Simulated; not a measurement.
# Bands by layer and vacuum level of monolayer T-CdBr2, part 2 of 3

How far below the vacuum do the levels of monolayer T-CdBr2 lie, and where along the normal do they sit?

DFT, PBEsol, plane-wave PAW, default files, scalar-relativistic (the session's first sound run).

So far, gap on the k-mesh (eV): step 2 (relaxing the atoms) 3.31.

## 3. Layer-resolved bands, DOS and potential

The main run: bands along the zone's path, the projected DOS and the planar potential.

Input file input.yaml:

```yaml
crystal:
  lattice:
    - [4.01849903, 0.0, 0.0]
    - [-2.009249515, 3.480122245, 0.0]
    - [0.0, 0.0, 18.1276609276]
  atoms:
    - { symbol: Br, position: [0.0, 0.0, 0.5841349859] }
    - { symbol: Cd, position: [0.3333333333, 0.6666666667, 0.5] }
    - { symbol: Br, position: [0.6666666667, 0.3333333333, 0.4158650141] }
kpoints:
  mp_grid: { grid: [6, 6, 1] }
scf:
  occupations: { method: fermi_dirac, width: 0.02 }
  n_extra_bands: 8
hamiltonian:
  xc: pbesol
  pseudopotentials: { kind: paw }
output:
  forces: true
  write_potential: true
  volumetric_format: []
  efg: { contact_densities: true }
  dos:
    projected: true
    de: 0.05
    e_range: [-30, 12]
    method: { smearing: { sigma: 0.12, scheme: gaussian } }
  eigenstates:
    kpoints:
      - [0.33333333, 0.33333333, 0.0]
      - [0.31666667, 0.31666667, 0.0]
      - [0.3, 0.3, 0.0]
      - [0.28333333, 0.28333333, 0.0]
      - [0.26666667, 0.26666667, 0.0]
      - [0.25, 0.25, 0.0]
      # [... 40 more points ...]
      - [0.36666667, 0.26666667, 0.0]
      - [0.35, 0.3, 0.0]
    e_range: [-8.0, 6.0]
    unfold:
      supercell_matrix: [[1, 0, 0], [0, 1, 0], [0, 0, 1]]
      layers:
        axis: 3
        edges: [0.193075, 0.435299, 0.456866, 0.543134, 0.564701, 0.806925]
```

On the command line:

```console
$ dft run input.yaml --threads 2 --pin off --max-ram 4096MiB --backend cpu --events-out ev --progress --plain --runs-dir out
```

Numbers of over 12 decimals in the logs are rounded to 6 here.

Output:

```text
[...]
Cd: output.efg is read without spin–orbit coupling, which moves field gradients at and beside such atoms by some per cent and up to a factor of two; PAW files take it under magnetization.noncollinear and magnetization.spin_orbit
[...]
Crystal: 3 atoms, lattice volume = 253.513 Å³
Basis set: ecut = 420 eV, 4945 PW (Γ), exchange–correlation on 54×54×250 points (8 copies of the dense FFT grid, shifted against one another)
Bands: 25, of which v1, the nominal top of the filled ones, is band 17 counted from 1 (16 counted from 0)
Symmetry: 12 space group operations
[...]
k-points: 7 of 36
[...]
SCF iter   1: F=—  HF=-13659.563595 eV  |F-HF|=—  |Δ(HF+E_count)|=         —  Δρ=2.17e-3  dr2=1.38e-2  ethr=1.77e-3  ⟨swp⟩=10.7  Hψ=1133  notcnv=0
[...]
SCF iter   6: F=-13659.560045 eV  HF=-13659.560045 eV  |F-HF|=6.09e-8  |Δ(HF+E_count)|=   4.61e-7  Δρ=4.59e-6  dr2=4.31e-8  ethr=2.94e-10  ⟨swp⟩=17.7  Hψ=1506  notcnv=0
SCF 1 converged in 6 iterations: F = -13659.560045 eV  dr2 = 4.31e-8
[...]
NSCF: frozen V_eff on 48 k-points
SCF converged after 6 iterations
Free energy (F): -13659.560045 eV
[...]
Internal energy: -13659.560045 eV  (E = F + TS)
E sigma→0 (E₀):  -13659.560045 eV
Fermi energy:    -1.738142 eV
[...]
--- Forces (eV/Å), atoms counted from 1 ---
  atom   1  Br     0.00000000     0.00000000     0.01996072
  atom   2  Cd     0.00000000     0.00000000     0.00000000
  atom   3  Br     0.00000000    -0.00000000    -0.01996072
  max |Σ_I F_I| component: 0.00e0 eV/Å
--- PAW observables at the nuclei: V_zz in 10²¹ V/m², potentials from the cell's mean, atoms counted from 1 ---
  atom   1  Br V_zz =    -6.896043   η = 0.0000   by run symmetry: allowed
            electrostatic potential = -4898.761406 V   contact ρ = 292716.687437 e/Å³
  atom   2  Cd V_zz =    +1.460538   η = 0.0000   by run symmetry: allowed
            electrostatic potential = -7694.152472 V   contact ρ = 1034350.209046 e/Å³
  atom   3  Br V_zz =    -6.896043   η = 0.0000   by run symmetry: allowed
            electrostatic potential = -4898.761406 V   contact ρ = 292716.687437 e/Å³
--- Band table (eV; the first three rows and the last of 7) ---
  k-point 0: bands = [... 13 lower, -3.8538, -3.8538, -3.4118, -3.4118, -0.1003, 1.8236, 3.5899, 3.6499, ... 4 higher]
  k-point 1: bands = [... 13 lower, -4.1236, -4.0042, -3.9188, -3.4220, 0.5770, 2.6278, 3.5276, 3.9082, ... 4 higher]
  k-point 2: bands = [... 13 lower, -4.6282, -4.5949, -3.7167, -3.4697, 0.7257, 2.7311, 4.4705, 4.6600, ... 4 higher]
  k-point 6: bands = [... 13 lower, -5.5900, -5.2197, -3.7560, -3.7560, 1.1193, 4.2310, 4.2310, 5.5906, ... 4 higher]
```

Wall time 10 s (2 threads of Arm Neoverse V1, shared host); peak memory 0.5 GiB.

Reading the cycles: dr2 is the Hartree energy of the density residual (eV), the measure of convergence; HF is the Harris–Foulkes estimate of the energy, which meets the free energy F at convergence.

Numbers from this step:

```yaml
free_energy: -13659.5600 eV
zero_of_energy: valence-band maximum
share_of_occupied_states_in_no_projected_shell: 0.0078 of the occupied states in the window
```

A(k,E), total over k along the path and E. Zero: valence-band maximum.

Ten even steps from '_' (0.02 eV⁻¹) to '@' (3.58 eV⁻¹), each cell a mean:
```
________________::--..______..::------::::::::::::..________
__________________..::::::::::..____________________________
......________________......____________________________....
::::::::::::::--::..____________..::::::....____....::::::::
________________..::::......::::::......::::::::::::..______
____________________..::::::..______________________________
____________________________________________________________
____________________________________________________________
____________________________________________________________
____________________________________________________________
____________........::::--::::......................________
++++======++++**####%%@@@@@@%%##++++++++************++++++++
::------==++++++**%%@@%%##%%@@@@@@##++--::::::::::::::::::::
..::--==----==****--..........::====++************++==--::..
**++++==++++==::..______________..::--::::....::::--==++****
++++==----....______________________..::----::::::::--==++++
..........::::::--------------------::::..::::::::::::......
------::::::....__________________....::::------------------
____________________________________________________________
____________________________________________________________
____________________________________________________________
____________________________________________________________
```
Columns: k along the path (Å⁻¹) from 0 to 2.47; rows upwards: E (eV) from -6.03 to 6.27.

A(k,E), top over k along the path and E. Zero: valence-band maximum.

Values in eV⁻¹, 12 rows by 16 columns, each cell a mean:
```
0.02 0.02 0.03 0.05 0.16 0.25 0.16 0.21 0.25 0.21 0.19 0.18 0.18 0.09 0.02 0.02
0.17 0.16 0.16 0.15 0.09 0.07 0.15 0.10 0.06 0.10 0.08 0.05 0.04 0.05 0.13 0.17
0.04 0.05 0.05 0.07 0.14 0.18 0.15 0.17 0.18 0.12 0.13 0.17 0.18 0.16 0.08 0.04
0.01 0.01 0.02 0.02 0.02 0.04 0.08 0.06 0.03 0.02 0.02 0.02 0.02 0.02 0.01 0.01
0.02 0.02 0.02 0.02 0.03 0.03 0.04 0.04 0.03 0.03 0.02 0.02 0.02 0.02 0.02 0.02
0.07 0.07 0.08 0.09 0.12 0.18 0.25 0.21 0.16 0.14 0.12 0.12 0.12 0.10 0.07 0.07
0.49 0.50 0.57 0.72 0.85 1.11 1.15 1.15 0.99 0.73 0.55 0.51 0.50 0.51 0.50 0.49
0.37 0.43 0.49 0.54 0.50 0.23 0.14 0.16 0.34 0.54 0.54 0.51 0.51 0.50 0.45 0.38
0.48 0.43 0.32 0.16 0.12 0.13 0.13 0.13 0.13 0.15 0.26 0.29 0.28 0.30 0.39 0.48
0.21 0.21 0.20 0.18 0.14 0.11 0.10 0.10 0.12 0.16 0.20 0.22 0.24 0.23 0.22 0.22
0.03 0.03 0.02 0.02 0.02 0.01 0.01 0.01 0.01 0.02 0.02 0.03 0.03 0.03 0.03 0.03
0.01 0.01 0.01 0.01 0.01 0.01 0.01 0.01 0.01 0.01 0.01 0.01 0.01 0.01 0.01 0.01
```
Columns: k along the path (Å⁻¹) from 0 to 2.47; rows upwards: E (eV) from -6.03 to 6.27.

A(k,E), middle over k along the path and E. Zero: valence-band maximum.

Ten even steps from '0' (0.005 eV⁻¹) to '9' (0.547 eV⁻¹), each cell a mean:
```
000000012310001344555555420000
000000000133233211110000000000
332222110001210001110000001123
667777764200000136664322246776
001111113552124642235677752110
000000000125553100000011100000
000000000000000000000000000000
000000000000000000000000000000
000000000000000000000000000000
000000000000000000000000000000
111111111112222111111111111111
766666666778887655667777777777
344445557998779998643333223333
123444576311111355567888875321
777788631000000013532222246777
887542111111111111135433345688
222334567777777777643344443332
666654321111111112345666666666
111000000000000000000111111111
000000000000000000000000000000
000000000000000000000000000000
000000000000000000000000000000
```
Columns: k along the path (Å⁻¹) from 0 to 2.47; rows upwards: E (eV) from -6.03 to 6.27.

Peaks of A(k,E) at the labelled points: for each region the eleven nearest the zero at most, each over 6 % of that point's highest, and the highest may be left out; weight and spread sum the levels within three half widths or 0.3 eV, so near peaks share levels. Peaks of the spectral function, the first 40 of 46 rows:

| point | weight on | E (eV) | A (1/eV) | weight near the peak | rms spread of levels (eV) |
| --- | --- | --- | --- | --- | --- |
| K | total | -3.45 | 1.707 | 1 | 0 |
| K | total | -2.17 | 3.629 | 3 | 0.175 |
| K | total | -0.35 | 3.261 | 2 | 0 |
| K | total | 4.53 | 1.615 | 1 | 0 |
| K | top | -3.45 | 0.419 | 0.242 | 0 |
| K | top | -2.17 | 1.05 | 0.926 | 0.181 |
| K | top | -1.85 | 0.822 | 0.926 | 0.181 |
| K | top | -0.35 | 1.019 | 0.625 | 0 |
| K | top | 4.53 | 0.392 | 0.243 | 0 |
| K | middle | -3.45 | 0.521 | 0.31 | 0 |
| K | middle | -2.17 | 0.926 | 0.632 | 0.123 |
| K | middle | -0.35 | 0.684 | 0.419 | 0 |
| K | middle | 4.53 | 0.627 | 0.389 | 0 |
| Γ | total | -2.95 | 1.638 | 1 | 0 |
| Γ | total | -0.47 | 4.587 | 5 | 0.257 |
| Γ | total | -0.03 | 3.901 | 4 | 0.221 |
| Γ | total | 3.31 | 1.644 | 1 | 0 |
| Γ | total | 5.23 | 1.659 | 1 | 0 |
| Γ | top | -2.95 | 0.385 | 0.232 | 0 |
| Γ | top | -0.45 | 1.588 | 1.717 | 0.254 |
| Γ | top | -0.03 | 1.366 | 1.424 | 0.221 |
| Γ | top | 3.31 | 0.385 | 0.232 | 0 |
| Γ | top | 5.23 | 0.497 | 0.3 | 0 |
| Γ | middle | -2.95 | 0.64 | 0.399 | 0 |
| Γ | middle | -0.53 | 0.589 | 0.688 | 0.278 |
| Γ | middle | -0.01 | 0.535 | 0.469 | 0.217 |
| Γ | middle | 3.31 | 0.498 | 0.308 | 0 |
| Γ | middle | 5.23 | 0.297 | 0.181 | 0 |
| M | total | -3.51 | 1.727 | 1 | 0 |
| M | total | -2.73 | 1.775 | 1 | 0 |
| M | total | -1.35 | 3.154 | 2 | 0.046 |
| M | total | -0.15 | 2.952 | 2 | 0.069 |
| M | total | 3.85 | 1.617 | 1 | 0 |
| M | total | 6.13 | 1.61 | 1 | 0 |
| M | top | -3.51 | 0.426 | 0.241 | 0 |
| M | top | -2.73 | 0.536 | 0.305 | 0 |
| M | top | -1.35 | 0.983 | 0.624 | 0.046 |
| M | top | -0.15 | 0.958 | 0.649 | 0.068 |
| M | top | 3.85 | 0.379 | 0.234 | 0 |
| M | top | 6.13 | 0.425 | 0.264 | 0 |

The DOS has structure finer than the step of the table below, so its rows give means over 1 eV, whole bins alone (the curve runs from -15.5 to 8.75 eV). Peaks (eV: height): total -13.2: 12.8, -6.6: 25.2, -1.3: 6.66, -0.4: 8.01; Br 4p -2.5: 2.92, -1.8: 4.57, -1.3: 6.40, -0.4: 7.64; Cd 4d -6.6: 24.5; Cd 5s -13.6: 0.311, -3.5: 1.43, 4.3: 2.19; Br 4s -13.2: 12.3.

* holds the states left over by the projection beside any projected weight of its own. Table of DOS by E, zero at the valence-band maximum; means over each step; values in states/eV/cell:

| E (eV) | total | Br 4p | Cd 4d | Cd 5s | Br 4s | Cd 5p* |
| --- | --- | --- | --- | --- | --- | --- |
| -14 | 0.338 | 0.00197 | 4.0e-4 | 0.0545 | 0.281 | 4.1e-5 |
| -13 | 3.66 | 0.0130 | 0.0645 | 0.0970 | 3.48 | 6.5e-4 |
| -12 | 0 | 0 | 0 | 0 | 0 | 0 |
| -11 | 0 | 0 | 0 | 0 | 0 | 0 |
| -10 | 0 | 0 | 0 | 0 | 0 | 0 |
| -9 | 0 | 0 | 0 | 0 | 0 | 0 |
| -8 | 0 | 0 | 0 | 0 | 0 | 0 |
| -7 | 7.08 | 0.235 | 6.79 | 0.00634 | 0.0382 | 0.00662 |
| -6 | 2.92 | 0.0460 | 2.85 | 0.00206 | 0.0232 | 0.00154 |
| -5 | 0 | 0 | 0 | 0 | 0 | 0 |
| -4 | 0.337 | 0.212 | 0.00934 | 0.108 | 0.00550 | 0.00175 |
| -3 | 2.04 | 1.41 | 0.0399 | 0.483 | 0.0804 | 0.0231 |
| -2 | 2.42 | 2.29 | 0.0394 | 0.00530 | 0.00518 | 0.0830 |
| -1 | 3.44 | 3.31 | 0.0451 | 0.00538 | 0.00466 | 0.0784 |
| 0 | 3.76 | 3.59 | 0.152 | 0.00120 | 0.00120 | 0.0158 |
| 1 | 0 | 0 | 0 | 0 | 0 | 0 |
| 2 | 0 | 0 | 0 | 0 | 0 | 0 |
| 3 | 0.0532 | 0.0146 | 8.5e-5 | 0.0299 | 0.00645 | 0.00207 |
| 4 | 1.78 | 0.591 | 0.00128 | 0.997 | 0.0586 | 0.129 |
| 5 | 0.226 | 0.0596 | 6.4e-5 | 0.0979 | 0.00380 | 0.0643 |
| 6 | 0.834 | 0.0165 | 9.9e-5 | 0.0130 | 0.00204 | 0.802 |
| 7 | 2.14 | 0.0403 | 3.6e-4 | 0.0145 | 0.00195 | 2.08 |
| 8 | 3.64 | 0.0509 | 4.0e-4 | 0.00349 | 8.2e-4 | 3.58 |

This run's widths, added to any smearing of the DOS itself: Gaussian 0.45 eV, Lorentzian 0.05 eV. Table of intensity by binding energy, zero at the valence-band maximum; values in % of the maximum within 13 eV:

| binding energy (eV) | 60 eV | 1486.7 eV | 5414.7 eV | 5950 eV |
| --- | --- | --- | --- | --- |
| -1 | 0.0217 | 0.101 | 0.196 | 0.207 |
| 0 | 1.60 | 10.3 | 20.3 | 21.4 |
| 1 | 0.637 | 7.15 | 14.8 | 15.7 |
| 2 | 0.567 | 5.47 | 11.3 | 11.9 |
| 3 | 0.552 | 4.22 | 11.3 | 12.4 |
| 4 | 0.128 | 0.422 | 0.984 | 1.07 |
| 5 | 0.227 | 0.254 | 0.301 | 0.308 |
| 6 | 7.75 | 7.74 | 7.77 | 7.77 |
| 7 | 30.1 | 30.2 | 30.2 | 30.2 |
| 8 | 0.299 | 0.309 | 0.334 | 0.339 |
| 9 | 0.0958 | 0.106 | 0.139 | 0.145 |
| 10 | 0.0484 | 0.0624 | 0.114 | 0.124 |
| 11 | 0.0315 | 0.0576 | 0.164 | 0.183 |
| 12 | 0.0324 | 0.122 | 0.504 | 0.575 |
| 13 | 2.56 | 18.1 | 85.8 | 98.4 |
| 14 | 0.0976 | 0.740 | 3.54 | 4.06 |
| 15 | 0.0134 | 0.0523 | 0.218 | 0.249 |

Maxima picked by a test of local sharpness, so broad peaks and shoulders can be missing; peaks within 0.45 eV of a curve's cut are left out. Valence peaks, by row:

| photon energy (eV) | binding energy (eV) | height (% of the maximum within 13 eV) | main shell | its share (%) |
| --- | --- | --- | --- | --- |
| 60 | 6.576 | 100 | Cd 4d | 99.9 |
| 1487 | 13.18 | 24.71 | Br 4s | 96.07 |
| 1487 | 6.576 | 100 | Cd 4d | 98.54 |
| 1487 | 3.326 | 6.3 | Br 4p | 70.46 |
| 1487 | 1.326 | 9.843 | Br 4p | 96.39 |
| 1487 | 0.3263 | 16.62 | Br 4p | 90.39 |
| 5415 | 13.18 | 117.2 | Br 4s | 98.48 |
| 5415 | 6.576 | 100 | Cd 4d | 95.79 |
| 5415 | 3.326 | 17.23 | Br 4p | 53.9 |
| 5415 | 2.326 | 11.05 | Br 4p | 94.74 |
| 5415 | 1.326 | 20.44 | Br 4p | 97.09 |
| 5415 | 0.3263 | 33.09 | Br 4p | 95 |
| 5950 | 13.18 | 134.4 | Br 4s | 98.56 |
| 5950 | 6.576 | 100 | Cd 4d | 95.36 |
| 5950 | 3.326 | 18.98 | Br 4p | 51.85 |
| 5950 | 2.326 | 11.71 | Br 4p | 94.67 |
| 5950 | 1.326 | 21.66 | Br 4p | 97.06 |
| 5950 | 0.3263 | 34.97 | Br 4p | 95.23 |

From the valence-band maximum. Planar mean, electrostatic potential against z:

| z (Å) | planar mean, electrostatic potential (eV) |
| --- | --- |
| 0.0 | 7.26 |
| 0.5 | 7.26 |
| 1.0 | 7.26 |
| 1.5 | 7.26 |
| 2.0 | 7.26 |
| 2.5 | 7.26 |
| 3.0 | 7.26 |
| 3.5 | 7.26 |
| 4.0 | 7.26 |
| 4.5 | 7.26 |
| 5.0 | 7.25 |
| 5.5 | 7.20 |
| 6.0 | 6.95 |
| 6.5 | 5.78 |
| 7.0 | -0.155 |
| 7.5 | -5.82 |
| 8.0 | -3.61 |
| 8.5 | -1.24 |
| 9.0 | -2.60 |
| 9.5 | -1.61 |
| 10.0 | -2.38 |
| 10.5 | -5.94 |
| 11.0 | -2.29 |
| 11.5 | 5.01 |
| 12.0 | 6.80 |
| 12.5 | 7.17 |
| 13.0 | 7.24 |
| 13.5 | 7.26 |
| 14.0 | 7.26 |
| 14.5 | 7.26 |
| 15.0 | 7.26 |
| 15.5 | 7.26 |
| 16.0 | 7.26 |
| 16.5 | 7.26 |
| 17.0 | 7.26 |
| 17.5 | 7.26 |

Shapes are the site's partial DOS without matrix elements, which overweights lines from ligand s bands. Table of intensity by emission energy less the core level's binding energy, zero at the valence-band maximum; read off at these points; values in % of the unpolarised maximum:

| emission energy less the core level's binding energy (eV) | Br K-beta valence | Br K-beta valence, E along x | Br K-beta valence, E along y | Br K-beta valence, E along z | Br L3-N1 |
| --- | --- | --- | --- | --- | --- |
| -15.00 | 1.37 | 1.34 | 1.34 | 1.42 | 10.5 |
| -14.50 | 1.50 | 1.46 | 1.46 | 1.59 | 19.6 |
| -14.00 | 1.67 | 1.61 | 1.61 | 1.79 | 42.8 |
| -13.50 | 1.84 | 1.76 | 1.76 | 1.99 | 86.1 |
| -13.00 | 1.99 | 1.92 | 1.92 | 2.13 | 92.5 |
| -12.50 | 2.13 | 2.08 | 2.08 | 2.23 | 48.1 |
| -12.00 | 2.30 | 2.27 | 2.27 | 2.34 | 21.5 |
| -11.50 | 2.51 | 2.51 | 2.51 | 2.51 | 11.3 |
| -11.00 | 2.78 | 2.80 | 2.80 | 2.75 | 6.93 |
| -10.50 | 3.12 | 3.15 | 3.15 | 3.05 | 4.67 |
| -10.00 | 3.55 | 3.60 | 3.60 | 3.44 | 3.37 |
| -9.50 | 4.09 | 4.16 | 4.16 | 3.93 | 2.56 |
| -9.00 | 4.79 | 4.90 | 4.90 | 4.57 | 2.04 |
| -8.50 | 5.74 | 5.90 | 5.90 | 5.42 | 1.72 |
| -8.00 | 7.03 | 7.26 | 7.26 | 6.57 | 1.55 |
| -7.50 | 8.76 | 9.08 | 9.08 | 8.11 | 1.62 |
| -7.00 | 10.7 | 11.1 | 11.1 | 9.94 | 2.12 |
| -6.50 | 12.5 | 12.9 | 12.9 | 11.7 | 2.47 |
| -6.00 | 14.1 | 14.5 | 14.5 | 13.2 | 1.77 |
| -5.50 | 16.3 | 16.8 | 16.8 | 15.4 | 1.17 |
| -5.00 | 20.3 | 20.9 | 20.9 | 19.0 | 0.974 |
| -4.50 | 26.6 | 27.6 | 27.6 | 24.8 | 1.03 |
| -4.00 | 36.0 | 37.2 | 37.2 | 33.4 | 1.45 |
| -3.50 | 47.5 | 49.0 | 49.0 | 44.7 | 2.35 |
| -3.00 | 59.7 | 61.3 | 61.3 | 56.5 | 2.54 |
| -2.50 | 72.0 | 73.9 | 73.9 | 68.1 | 1.63 |
| -2.00 | 84.1 | 86.0 | 86.0 | 80.4 | 0.997 |
| -1.50 | 94.4 | 94.9 | 94.9 | 93.2 | 0.722 |
| -1.00 | 99.7 | 97.9 | 97.9 | 103 | 0.574 |
| -0.85 | 100.0 | 97.4 | 97.4 | 105 | 0.538 |
| -0.65 | 99.0 | 95.5 | 95.5 | 106 | 0.494 |
| -0.50 | 97.0 | 93.0 | 93.0 | 105 | 0.462 |
| 0.00 | 83.3 | 78.9 | 78.9 | 92.1 | 0.362 |
| 0.50 | 62.8 | 59.5 | 59.5 | 69.4 | 0.289 |
| 1.00 | 44.2 | 42.0 | 42.0 | 48.5 | 0.246 |

Recipe: projected DOS times atomic cross section and asymmetry factor (linear light, 30° from the polarisation), occupied states only, Fermi edge at 20 K, a Lorentzian width of 0.05 eV growing by 0 eV per eV of binding energy, and a resolution of 0.45 eV. Each atom is damped by exp[−depth/(λ cos θ)], θ = 30° from the normal, λ from the universal curve. Curves are cut 10 eV under the photon energy, above any shell that the free atom's threshold puts out of reach, or at the lower edge of the window: 15.5 eV at 60 eV, 15.5 eV at 1486.7 eV, 15.5 eV at 5414.7 eV and 15.5 eV at 5950 eV. A star in tables and legends marks shells that hold the states left over by the projection (0.8 % of the filled ones), a stand-in for orbitals that the files don't project on. Matrix elements of the solid and inelastic losses aren't modelled, nor non-dipole terms, which matter above 3 keV.

Share of each shell in the spectrum's area (%), by photon energy:

| shell | 60 eV | 1486.7 eV | 5414.7 eV | 5950 eV |
| --- | --- | --- | --- | --- |
| Br 4s | 2.5 | 14.3 | 37.7 | 40.2 |
| Br 4p | 2.2 | 25.1 | 28.4 | 28.0 |
| Cd 5s | 0.1 | 0.8 | 2.4 | 2.6 |
| Cd 4d | 95.2 | 59.7 | 31.4 | 29.1 |

Regions along c: top from 10.2 to 14.6 Å, middle from 8.3 to 9.8 Å.

States with weight above 0.08 nearest the zero at K of the zone, within the window kept, -3.5 to 6.3 eV (levels that the program groups as degenerate share a row):

| E (eV) | weight, total | weight, top | weight, middle |
| --- | --- | --- | --- |
| -3.44 | 1.00 | 0.24 | 0.31 |
| -2.18 | 2.00 | 0.56 | 0.55 |
| -1.81 | 1.00 | 0.36 | 0.08 |
| -0.34 | 2.00 | 0.62 | 0.42 |
| 4.53 | 1.00 | 0.24 | 0.39 |

States with weight above 0.08 nearest the zero at Γ of the zone, within the window kept, -3.5 to 6.3 eV (levels that the program groups as degenerate share a row):

| E (eV) | weight, total | weight, top | weight, middle |
| --- | --- | --- | --- |
| -2.96 | 1.00 | 0.23 | 0.40 |
| -0.63 | 1.00 | 0.29 | 0.22 |
| -0.44 | 2.00 | 0.72 | 0.19 |
| 0.00 | 2.00 | 0.70 | 0.28 |
| 3.31 | 1.00 | 0.23 | 0.31 |
| 5.24 | 1.00 | 0.30 | 0.18 |

States with weight above 0.08 nearest the zero at M of the zone, within the window kept, -3.5 to 6.3 eV (levels that the program groups as degenerate share a row):

| E (eV) | weight, total | weight, top | weight, middle |
| --- | --- | --- | --- |
| -3.52 | 1.00 | 0.24 | 0.33 |
| -2.73 | 1.00 | 0.30 | 0.21 |
| -1.40 | 1.00 | 0.32 | 0.17 |
| -1.31 | 1.00 | 0.30 | 0.23 |
| -0.22 | 1.00 | 0.28 | 0.26 |
| -0.09 | 1.00 | 0.37 | 0.11 |
| 3.85 | 1.00 | 0.23 | 0.38 |
| 6.13 | 1.00 | 0.26 | 0.28 |

The largest force component on a free atom is 0.020 eV/Å, so the atoms are at rest for these settings too.

(Part 2 of 3 ends here.)

[Logs are printed without paths, hosts, clocks, repeated set-up lines and the standing remarks that a program may print on its own settings, such as how far it seeks lower states.]

[Hosts, paths, dates, database ids (printed as entryN), source tags and the programs' standing remarks are cut or masked in the printed files.]

[Maps of the electrostatic potential energy from the program leave out the sawtooth potential of an applied field or a dipole correction, so their vacuum need not be flat; work functions include it.]
